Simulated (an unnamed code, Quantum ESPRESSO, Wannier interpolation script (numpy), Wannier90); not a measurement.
# MnSi in the unnamed code and in Quantum ESPRESSO with Wannier90, part 2 of 3

The same cell of MnSi goes through two programs. Which numbers are robust?

unnamed code, and Quantum ESPRESSO with Wannier90; PBE, plane waves, spinors with spin–orbit coupling; Wannier interpolation.

So far. Step 4 (Interpolation on dense meshes): On the meshes from coarse to fine the spin Hall component z:xy at 300 K reads -98, -86 and -86 (hbar/e) S/cm. The last step changes it by under 1 %.

The database entry behind the starting cell differs from later determinations by our own check (0.1 to 0.3 % short, probably kX units), so it need not match the best structure at ambient conditions.

**5. Self-consistent run, Quantum ESPRESSO**

Level of this step: PBE plane-wave DFT on spinors with spin-orbit coupling, PseudoDojo norm-conserving fully relativistic potentials (Quantum ESPRESSO).

The second program starts from the same cell and the same pattern of moments (typed as fractions of the valence charge, somewhat larger).

Starting order: parallel moments, majority spin along (0.00, 0.00, 1.00).

The input, scf.in:

```
&control
  calculation = 'scf', prefix = 'w', outdir = './tmp', pseudo_dir = './pseudo'
/
&system
  ibrav = 0, nat = 8, ntyp = 2
  ecutwfc = 72
  occupations = 'smearing', smearing = 'fd', degauss = 0.003675
  nbnd = 139
  noncolin = .true., lspinorb = .true.
  starting_magnetization(1) = 0.350, angle1(1) = 0.0000, angle2(1) = 0.0000
/
&electrons
  conv_thr = 1e-09, mixing_beta = 0.4, mixing_mode = 'plain', electron_maxstep = 100
/
CELL_PARAMETERS angstrom
 4.54800000 0.00000000 0.00000000
 0.00000000 4.54800000 0.00000000
 0.00000000 0.00000000 4.54800000
ATOMIC_SPECIES
 Mn 1.0 Mn.upf
 Si 1.0 Si.upf
ATOMIC_POSITIONS crystal
 Mn 0.13800000 0.13800000 0.13800000
 Mn 0.36200000 0.86200000 0.63800000
 Mn 0.63800000 0.36200000 0.86200000
 Mn 0.86200000 0.63800000 0.36200000
 Si 0.84600000 0.84600000 0.84600000
 Si 0.65400000 0.15400000 0.34600000
 Si 0.34600000 0.65400000 0.15400000
 Si 0.15400000 0.34600000 0.65400000
K_POINTS automatic
 4 4 4 0 0 0
```

Command:

```
$ OMP_NUM_THREADS=1 mpirun -n 8 pw.x -nk 8 -in scf.in > scf.out
```

The log of the run:

```text
[excerpt: banner, timings and solver notes left out]
Program PWSCF v.7.5 starts
     bravais-lattice index     =            0
     lattice parameter (alat)  =       8.5945  a.u.
     unit-cell volume          =     634.8308 (a.u.)^3
     number of atoms/cell      =            8
     number of atomic types    =            2
     number of electrons       =        76.00
     number of Kohn-Sham states=          139
[...]
Called by *egterg:
     Called by h_psi:
     General routines
     Parallel routines
=------------------------------------------------------------------------------=
   JOB DONE.
=------------------------------------------------------------------------------=
=------------------------------------------------------------------------------=
   JOB DONE.
=------------------------------------------------------------------------------=
[key lines of the parts left out:]
total magnetization       =     0.00     0.00     4.18 Bohr mag/cell
!    total energy              =    -905.27145097 Ry
the Fermi energy is    15.8441 ev
convergence has been achieved in  22 iterations
```

This step gave:

- Fermi energy: 15.84 eV
- magnetization: 0, 0, 4.18 μB
- absolute magnetization: 4.98 μB

The largest moment ends at 1.1 μB, far under the largest typed one.

**6. States on the Wannier mesh**

This interface needs every point of a uniform mesh, without symmetry, and many empty states for the outer window.

The input, nscf.in:

```
&control
  calculation = 'nscf', prefix = 'w', outdir = './tmp', pseudo_dir = './pseudo', verbosity = 'low'
/
&system
  ibrav = 0, nat = 8, ntyp = 2
  ecutwfc = 72
  occupations = 'smearing', smearing = 'fd', degauss = 0.003675
  nbnd = 242
  noncolin = .true., lspinorb = .true.
  starting_magnetization(1) = 0.350, angle1(1) = 0.0000, angle2(1) = 0.0000
  nosym = .true., noinv = .true.
/
&electrons
  conv_thr = 1e-09, mixing_beta = 0.4, mixing_mode = 'plain', electron_maxstep = 100, diago_full_acc = .true.
/
CELL_PARAMETERS angstrom
 4.54800000 0.00000000 0.00000000
 0.00000000 4.54800000 0.00000000
 0.00000000 0.00000000 4.54800000
ATOMIC_SPECIES
 Mn 1.0 Mn.upf
 Si 1.0 Si.upf
ATOMIC_POSITIONS crystal
 Mn 0.13800000 0.13800000 0.13800000
 Mn 0.36200000 0.86200000 0.63800000
 Mn 0.63800000 0.36200000 0.86200000
 Mn 0.86200000 0.63800000 0.36200000
 Si 0.84600000 0.84600000 0.84600000
 Si 0.65400000 0.15400000 0.34600000
 Si 0.34600000 0.65400000 0.15400000
 Si 0.15400000 0.34600000 0.65400000
K_POINTS crystal
27
 0.0000000000 0.0000000000 0.0000000000 0.03703704
 0.0000000000 0.0000000000 0.3333333333 0.03703704
 0.0000000000 0.0000000000 0.6666666667 0.03703704
 ... (the rest of the uniform mesh)
```

Command:

```
$ OMP_NUM_THREADS=1 mpirun -n 8 pw.x -nk 8 -in nscf.in > nscf.out
```

The log of the run:

```text
[excerpt: banner, timings and solver notes left out]
[banner, memory and clock lines left out]
     bravais-lattice index     =            0
     lattice parameter (alat)  =       8.5945  a.u.
     unit-cell volume          =     634.8308 (a.u.)^3
     number of atoms/cell      =            8
     number of atomic types    =            2
     number of electrons       =        76.00
     number of Kohn-Sham states=          242
     kinetic-energy cutoff     =      72.0000  Ry
     charge density cutoff     =     288.0000  Ry
[...]
49.3221  49.3322  50.2641  50.4028  50.5902  50.7123  50.8770  50.9767
    51.3861  51.5429  51.5458  51.6201  52.4817  52.5117  52.5207  52.5927
    52.9372  53.0038  53.5713  53.6770  53.8314  53.9200  54.1153  54.2132
    54.2516  54.3937  54.7099  54.7827  54.9633  55.0562  55.5254  55.6693
    55.7110  55.8420
     the Fermi energy is    15.8064 ev
     (compare with:    15.8441 eV, computed in scf)
     XML data file, pseudopotentials, collected wavefunctions
```

**7. The interface to Wannier90**

Overlaps between neighbouring points give spreads and the position operator; the spin matrices serve the spin current.

The input, pw2wan.in:

```
&inputpp
  outdir = './tmp', prefix = 'w', seedname = 'w'
  write_mmn = .true., write_amn = .true., write_spn = .true., spn_formatted = .true.
/
```

Command:

```
$ OMP_NUM_THREADS=1 mpirun -n 8 pw2wannier90.x -in pw2wan.in > pw2wannier90.out
```

The log of the run:

```text
[excerpt: banner, timings and solver notes left out]
[banner, memory and clock lines left out]
     Reading nscf_save data
     ./tmp/w.save/
     IMPORTANT: XC functional enforced from input :
     Exchange-correlation= PBE
                           (   1   4   3   4   0   0   0)
     Any further DFT definition will be discarded
     Please, verify this is what you really want
     Reading collected, re-writing distributed wavefunctions
      Spin CASE ( non-collinear )
  Wannier mode is: standalone
  -----------------
  *** Reading nnkp
  -----------------
[...]
0.138000    0.138000    0.138000  1  1  1    1.000000
[... cut ...]
  *** Compute  A projections
  Number of local k points =       27
  AMN calculated
  ---------------
  *** Compute  M
  ---------------
  Number of local k points =       27
  MMN calculated
  ------------------
  *** Compute  Spin
  ------------------
  Number of local k points =       27
  SPIN calculated
  *** Orbital terms are not computed
  *** SHC terms are not computed
  ----------------
  *** Write bands
  ----------------
  *** Plot info is not printed
  *** Parity info is not printed
  ------------
  *** Stop pp
  ------------
     Internal routines:
     Internal routines:
```

**8. Wannier90**

Wannier90 first disentangles the subspace, then fixes the gauge.

The input, w.win:

```
num_wann = 104
num_bands = 210
exclude_bands = 1-32
dis_win_max = 55.01
dis_froz_max = 17.84
dis_num_iter = 200
dis_conv_tol = 1e-7
dis_mix_ratio = 0.8
num_iter = 200
conv_tol = 1e-6
conv_window = 4
num_print_cycles = 50
guiding_centres = true
spinors = true
spn_formatted = true
write_u_matrices = true
begin projections
f=0.138000,0.138000,0.138000:s;p;d
f=0.362000,0.862000,0.638000:s;p;d
f=0.638000,0.362000,0.862000:s;p;d
f=0.862000,0.638000,0.362000:s;p;d
f=0.846000,0.846000,0.846000:s;p
f=0.654000,0.154000,0.346000:s;p
f=0.346000,0.654000,0.154000:s;p
f=0.154000,0.346000,0.654000:s;p
end projections
begin unit_cell_cart
ang
 4.54800000 0.00000000 0.00000000
 0.00000000 4.54800000 0.00000000
 0.00000000 0.00000000 4.54800000
end unit_cell_cart
begin atoms_frac
Mn 0.13800000 0.13800000 0.13800000
Mn 0.36200000 0.86200000 0.63800000
Mn 0.63800000 0.36200000 0.86200000
Mn 0.86200000 0.63800000 0.36200000
Si 0.84600000 0.84600000 0.84600000
Si 0.65400000 0.15400000 0.34600000
Si 0.34600000 0.65400000 0.15400000
Si 0.15400000 0.34600000 0.65400000
end atoms_frac
mp_grid = 3 3 3
begin kpoints
 0.0000000000 0.0000000000 0.0000000000
 0.0000000000 0.0000000000 0.3333333333
 0.0000000000 0.0000000000 0.6666666667
 ... (the rest of the uniform mesh)
end kpoints
```

Command:

```
$ OMP_NUM_THREADS=1 mpirun -n 8 wannier90.x w > wannier90.out
```

The log of the run:

```text
[excerpt: banners, tables of k-points and intermediate centres left out]
                                    SYSTEM
                                    ------
                              Lattice Vectors (Ang)
                    a_1     4.548000   0.000000   0.000000
                    a_2     0.000000   4.548000   0.000000
                    a_3     0.000000   0.000000   4.548000
                   Unit Cell Volume:      94.07221  (Ang^3)
                        Reciprocal-Space Vectors (Ang^-1)
                    b_1     1.381527   0.000000   0.000000
[...]
 All done: wannier90 exiting
```

Wannier90's subspace iteration was stopped at its cap, which is common practice; the check of the interpolation is the first test of the model.

Read from the output:

* gauge-invariant spread: 68.17 Å²
* diagonal spread: 0.001542 Å²
* off-diagonal spread: 11.21 Å²
* total spread: 79.39 Å²

Interpolated by postw90 (geninterp) along a path through the zone, the model misses the run's bands near the Fermi energy by 18 meV r.m.s. (90 meV at most).

[end of part 2 of 3]

[Logs and program files are shortened in this print: banners, set-up blocks, solver, clock and traceback lines can be left out without a mark of their own.]

[Logs are printed without paths, hosts, clocks, repeated set-up lines and the standing remarks that a program may print on its own settings, such as how far it seeks lower states.]

[Hosts, paths, dates, database ids (printed as entryN), source tags and the programs' standing remarks are cut or masked in the printed files.]

[Where a cell is said to come from a database of computed structures, the database is the Materials Project.]

[Lattice constants of own cells that a recipe calls measured were typed without a cited source.]
